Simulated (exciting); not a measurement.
# Core excitons at the I L₃ edge of AgI, part 2 of 2

Aim: the I L₃ absorption edge of AgI with the electron–hole interaction treated explicitly, and what each term of the kernel does.

exciting sodium; X-ray absorption, core-level Bethe-Salpeter equation, exchange and statically screened direct term, Tamm-Dancoff, all-electron LAPW+lo LDA.

So far. Step 6 (Exchange alone): Maxima (height): 13.0 eV (1.00) and 18.6 eV (0.90). The spectrum is that of the independent-particle run within 1 %. Step 7 (Direct term alone): Maxima (height): 9.1 eV (1.00) and 17.3 eV (0.78). The spectrum is that of the singlet run within 1 %.

## (9) Local-field cutoff

Changed against the first singlet run: cutoff of the screened term (bohr⁻¹) from 3 to 2.

input.xml

```
<input>
  <title>AgI</title>
  <structure speciespath="." autormt="false" epslat="1.0e-5">
    <crystal>
      <basevect>-4.5251003827 4.5251003827 6.0372459992</basevect>
      <basevect>4.5251003827 -4.5251003827 6.0372459992</basevect>
      <basevect>4.5251003827 4.5251003827 -6.0372459992</basevect>
    </crystal>
    <species speciesfile="I.xml" rmt="2.300">
      <atom coord="0.0000000000 0.0000000000 0.0000000000"/>
    </species>
    <species speciesfile="Ag.xml" rmt="2.300">
      <atom coord="0.2500000000 0.7500000000 0.5000000000"/>
    </species>
  </structure>
  <groundstate do="skip" xctype="LDA_PW" ngridk="4 4 4" rgkmax="7" gmaxvr="14" nempty="8" swidth="0.001" maxscl="100" epsengy="1e-5"/>
  <xs xstype="BSE" ngridk="3 3 4" ngridq="3 3 4" vkloff="0.097 0.273 0.493" rgkmax="7" nempty="30" gqmax="2" lmaxapwwf="5" lmaxemat="3" broad="0.05659" tevout="true">
    <energywindow intv="163.885 165.502" points="439"/>
    <screening screentype="full" nempty="52"/>
    <BSE xas="true" xasspecies="1" xasatom="1" xasedge="L3" bsetype="singlet" nstlxas="1 26"/>
    <qpointset>
      <qpoint>0 0 0</qpoint>
    </qpointset>
    <plan>
      <doonly task="xsgeneigvec"/>
      <doonly task="screen"/>
      <doonly task="scrcoulint"/>
      <doonly task="exccoulint"/>
    </plan>
  </xs>
</input>
```

input.xml for the last start (plan only)

```
  <plan>
    <doonly task="bse"/>
  </plan>
```

Launch:

```console
$ OMP_NUM_THREADS=1 mpirun -n 4 exciting
$ OMP_NUM_THREADS=4 exciting
```

Numbers of over 12 decimals in the logs are rounded to 6 here.

The program printed:

```text
| EXCITING SODIUM started for task xsgeneigvec ( 301)                          =
One-shot GS runs for BSE calculations
One-shot GS runs for k+qmt/2 grids
Info(xsgeneigvec): Generating eigenvectors for Q-point      1
Info(xsgeneigvec): Generation of eigenvectors finished
| EXCITING SODIUM started for task screen ( 430)                               =
Info(screenlauncher): Calculating screening for unshifted q-grid.
Info(screenlauncher): Number of q points:      18
Info(screenlauncher): lowest (partially)  unoccupied state:     19
[...]
Info(setup_bse_block): Setting up RR part of hamiltonian
Info(setup_bse_block): Singlet spin state
Info(bse): Diagonalizing RR Hamiltonian (TDA)
Info(bse): Invoking Lapack routine ZHEEVR
      3744 eigen solutions found in the interval:
         i1=       1 i2=    3744
Info(bse): Writing excition energies and oscillator strengths to text file.
Info(makespectrum_dist): Making spectrum using formula for coupling with time reversed AR basis.
Info(makespectrum_dist): Using formalism for vanishing momentum transfer.
Info(writederived): Writing quantities derived from the macroscopic dielectric function.
Info(bselauncher): Spectrum finished for iqmt=  1
Info(bselauncher): All done for BSE type singlet
```

Run time: 9.3 min. Hardware: 4 MPI ranks of Intel Xeon at 2.70GHz, shared host.

These settings are cheaper. The spectrum differs from the singlet run by 7 % r.m.s. The highest maximum lies at 11.1 eV (1.03), against 9.1 eV (1.00). The kernels miss the short-range part of the Coulomb interaction, its components above their cutoff.

```
E (eV)  first run  this run
  -9.0       0.03      0.03
  -8.0       0.03      0.03
  -7.0       0.04      0.04
  -6.0       0.05      0.04
  -5.0       0.06      0.05
  -4.0       0.07      0.06
  -3.0       0.09      0.08
  -2.0       0.12      0.10
  -1.0       0.17      0.15
   0.0       0.25      0.22
   1.0       0.37      0.32
   2.0       0.49      0.42
   3.0       0.60      0.53
   4.0       0.70      0.63
   5.0       0.73      0.67
   6.0       0.75      0.70
   7.0       0.84      0.79
   8.0       0.95      0.91
   9.0       1.00      1.00
  10.0       1.00      1.02
  11.0       0.99      1.03
  12.0       0.96      1.02
  13.0       0.87      0.94
  14.0       0.78      0.84
  15.0       0.74      0.79
  16.0       0.74      0.79
  17.0       0.78      0.82
  18.0       0.76      0.80
  19.0       0.73      0.76
  20.0       0.73      0.76
  21.0       0.75      0.76
```

## (10) Shipped basis

Changed against the first singlet run: added local orbitals (Ha) from 0.9 to none.

input.xml: that of step 9 with these lines changed.

```diff
@@ -16,4 +16,4 @@
   <groundstate do="skip" xctype="LDA_PW" ngridk="4 4 4" rgkmax="7" gmaxvr="14" nempty="8" swidth="0.001" maxscl="100" epsengy="1e-5"/>
-  <xs xstype="BSE" ngridk="3 3 4" ngridq="3 3 4" vkloff="0.097 0.273 0.493" rgkmax="7" nempty="30" gqmax="2" lmaxapwwf="5" lmaxemat="3" broad="0.05659" tevout="true">
-    <energywindow intv="163.885 165.502" points="439"/>
+  <xs xstype="BSE" ngridk="3 3 4" ngridq="3 3 4" vkloff="0.097 0.273 0.493" rgkmax="7" nempty="30" gqmax="3" lmaxapwwf="5" lmaxemat="3" broad="0.05659" tevout="true">
+    <energywindow intv="163.887 165.504" points="439"/>
     <screening screentype="full" nempty="52"/>
@@ -25,5 +25,7 @@
       <doonly task="xsgeneigvec"/>
+      <doonly task="writepmatxs"/>
+      <doonly task="scrgeneigvec"/>
+      <doonly task="scrwritepmat"/>
       <doonly task="screen"/>
       <doonly task="scrcoulint"/>
-      <doonly task="exccoulint"/>
     </plan>
```

input.xml for the exchange start (cutoff and plan only)

```
  gqmax="2"
  <plan>
    <doonly task="exccoulint"/>
  </plan>
```

input.xml for the last start (plan only)

```
  <plan>
    <doonly task="bse"/>
  </plan>
```

Launch:

```console
$ OMP_NUM_THREADS=1 mpirun -n 4 exciting
$ OMP_NUM_THREADS=1 mpirun -n 4 exciting
$ OMP_NUM_THREADS=4 exciting
```

The program printed:

```text
| EXCITING SODIUM started for task xsgeneigvec ( 301)                          =
One-shot GS runs for BSE calculations
One-shot GS runs for k+qmt/2 grids
Info(xsgeneigvec): Generating eigenvectors for Q-point      1
Info(xsgeneigvec): Generation of eigenvectors finished
| EXCITING SODIUM started for task writepmatxs ( 320)                          =
Info(writepmatxs): Momentum matrix elements finished
| EXCITING SODIUM started for task scrgeneigvec ( 401)                         =
One-shot GS runs for BSE calculations
One-shot GS runs for k+qmt/2 grids
[...]
Info(setup_bse_block): Setting up RR part of hamiltonian
Info(setup_bse_block): Singlet spin state
Info(bse): Diagonalizing RR Hamiltonian (TDA)
Info(bse): Invoking Lapack routine ZHEEVR
      3744 eigen solutions found in the interval:
         i1=       1 i2=    3744
Info(bse): Writing excition energies and oscillator strengths to text file.
Info(makespectrum_dist): Making spectrum using formula for coupling with time reversed AR basis.
Info(makespectrum_dist): Using formalism for vanishing momentum transfer.
Info(writederived): Writing quantities derived from the macroscopic dielectric function.
Info(bselauncher): Spectrum finished for iqmt=  1
Info(bselauncher): All done for BSE type singlet
```

Elapsed: 9.4 min, on 4 MPI ranks.

The spectrum differs from the singlet run by 1 % r.m.s. The first bright state moves from -0.03 to 0.03 eV. The lowest bare transition of this run lies at 0.60 eV, against 0.53. 

```
E (eV)  first run  this run
  -9.0       0.03      0.03
  -8.0       0.03      0.03
  -7.0       0.04      0.04
  -6.0       0.05      0.05
  -5.0       0.06      0.05
  -4.0       0.07      0.07
  -3.0       0.09      0.08
  -2.0       0.12      0.11
  -1.0       0.17      0.16
   0.0       0.25      0.24
   1.0       0.37      0.36
   2.0       0.49      0.48
   3.0       0.60      0.59
   4.0       0.70      0.69
   5.0       0.73      0.72
   6.0       0.75      0.74
   7.0       0.84      0.83
   8.0       0.95      0.94
   9.0       1.00      1.00
  10.0       1.00      0.99
  11.0       0.99      0.99
  12.0       0.96      0.96
  13.0       0.87      0.88
  14.0       0.78      0.79
  15.0       0.74      0.74
  16.0       0.74      0.74
  17.0       0.78      0.78
  18.0       0.76      0.77
  19.0       0.73      0.73
  20.0       0.73      0.73
  21.0       0.75      0.74
```

## (11) From independent particles to the full kernel

```
      level  curve passes 0.15 (eV)  highest maximum (eV)  its height
         IP                     0.9                  13.0        1.00
        RPA                     0.9                  13.0        1.00
direct only                    -1.2                   9.1        1.00
    singlet                    -1.2                   9.1        1.00
```

```
E (eV)    IP   RPA  direct only  singlet
  -9.0  0.02  0.02         0.03     0.03
  -8.0  0.02  0.02         0.03     0.03
  -7.0  0.03  0.03         0.04     0.04
  -6.0  0.03  0.03         0.05     0.05
  -5.0  0.04  0.04         0.06     0.06
  -4.0  0.04  0.04         0.07     0.07
  -3.0  0.05  0.05         0.09     0.09
  -2.0  0.06  0.06         0.12     0.12
  -1.0  0.08  0.08         0.17     0.17
   0.0  0.11  0.11         0.25     0.25
   1.0  0.16  0.16         0.37     0.37
   2.0  0.23  0.23         0.49     0.49
   3.0  0.31  0.31         0.60     0.60
   4.0  0.39  0.39         0.70     0.70
   5.0  0.48  0.48         0.73     0.73
   6.0  0.52  0.52         0.75     0.75
   7.0  0.56  0.56         0.84     0.84
   8.0  0.64  0.64         0.95     0.95
   9.0  0.76  0.76         1.00     1.00
  10.0  0.86  0.86         1.00     1.00
  11.0  0.91  0.91         0.99     0.99
  12.0  0.96  0.96         0.96     0.96
  13.0  1.00  1.00         0.87     0.87
  14.0  0.95  0.95         0.78     0.78
  15.0  0.87  0.87         0.74     0.74
  16.0  0.83  0.83         0.74     0.74
  17.0  0.84  0.84         0.78     0.78
  18.0  0.89  0.89         0.76     0.76
  19.0  0.89  0.89         0.73     0.73
  20.0  0.88  0.88         0.73     0.73
  21.0  0.91  0.91         0.75     0.75
```

## (12) Results

```yaml
absorber_and_edge: I L₃, atom 1
surroundings: 4 Ag at 2.88 Å (tetrahedral, site symmetry -4m2)
first_bright_state: -0.03 eV from the Kohn–Sham onset, on this mesh
highest_maximum: 9.1 eV
cost_of_the_bse_run: 10 min on 4 MPI ranks of Intel Xeon at 2.70GHz, shared host; the last task ran on as many threads
```

In words: Is a core exciton bound? Undecided on this mesh: the first bright state (over 5 % of the brightest) lies at -0.03 eV from the Kohn–Sham onset and at -0.56 eV from the lowest bare transition of its own mesh. Changing the half width (eV) from 1.54 to 4.62 alters the spectrum by 23 % r.m.s. Changing the added local orbitals (Ha) from 0.9 to none alters the spectrum by 1 % r.m.s. Exchange alone changes the independent-particle spectrum by 0.0 % r.m.s. Leaving exchange out of the full kernel changes the spectrum by 0.0 % r.m.s. With 36 k points the binding energies are rough, and fine structure above the first lines is partly noise of the mesh. Exchange and the short-range direct term aren't converged in the kernel cutoff. The zero comes from the unshifted 4×4×4 ground-state mesh; it is exact only where the band minimum lies on that mesh. The conduction states carry no spin here, so the exchange coupling to the spinor core hole is only partly held. This core level is treated alone, with no coupling to its spin–orbit partner. The Kohn–Sham onset, 4472 eV, is no photon energy (tabulated edge of the element: 4557 eV): the scale needs a rigid shift. No quasiparticle correction widens the gap or stretches the bands. Vibrations and energy-dependent lifetimes are left out. The structure is a Materials Project entry, computed there, and may be a hypothetical form.

[Banner, clock and machine lines of the logs are left out without a mark of their own.]

[Logs are printed without paths, hosts, clocks, repeated set-up lines and the standing remarks that a program may print on its own settings, such as how far it seeks lower states.]

[Hosts, paths, dates, database ids (printed as entryN), source tags and the programs' standing remarks are cut or masked in the printed files.]
